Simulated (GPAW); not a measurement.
Two runs on TiNCl (Pmmn).

```xyz
6
Lattice="3.2580 0.0000 0.0000 0.0000 3.9370 0.0000 0.0000 0.0000 7.8030" Properties=species:S:1:pos:R:3 pbc="T T T"
Ti    0.0000    1.9685    0.7803
Ti    1.6290    0.0000    7.0227
N     1.6290    1.9685    7.4128
N     0.0000    0.0000    0.3901
Cl    1.6290    1.9685    2.5750
Cl    0.0000    0.0000    5.2280
```

The cell and positions come from the Crystallography Open Database and are kept as given unless a step says otherwise.

The first (GPAW, G0W0 on LDA, PAW, 4×4×2 mesh, 298 bands, screening to 120 eV, Godby-Needs plasmon pole) moved the gap on the mesh from 0.53 eV to 1.74 eV.

Question: What gap does the second give (GPAW, one-shot HSE06 on LDA, PAW, 4×4×2 mesh, static)?

2.33 eV, that is +0.58 eV from the first. A hybrid holds a fixed share of exchange, and no screening is computed.

The 4×4×2 mesh is coarse for this cell, which bears on the long-range parts of exchange and screening.

Measured cost of this study's runs, whether or not they are used above (GPAW, TiNCl, 6 atoms, cutoff 600 eV), all on 8 MPI ranks of Arm Neoverse V1, shared host:

| run | level | k-mesh | bands | screening cutoff | frequencies | wall time |
| --- | --- | --- | --- | --- | --- | --- |
| SCF | LDA | 8×6×4 | – | – | – | 24 s |
| states at fixed density | LDA | 4×4×2 | 652 | – | – | 2.2 min |
| G0W0 | LDA | 4×4×2 | 298 | 120 eV | plasmon pole | 3.2 min |
| hybrid levels | HSE06 on LDA | 4×4×2 | – | – | – | 3.6 s |

Each time is that of one step. Some steps read the files of earlier runs, which need not all be listed here.

[Paths, hosts, dates, memory and timing lines, banners, echoed tables and standing remarks are left out of the program output.]

[Logs are printed without paths, hosts, clocks, repeated set-up lines and the standing remarks that a program may print on its own settings, such as how far it seeks lower states.]

[Runs of the session that timed out or met a known fault of the program may be left out.]

[Hosts, paths, dates, database ids (printed as entryN), source tags and the programs' standing remarks are cut or masked in the printed files.]
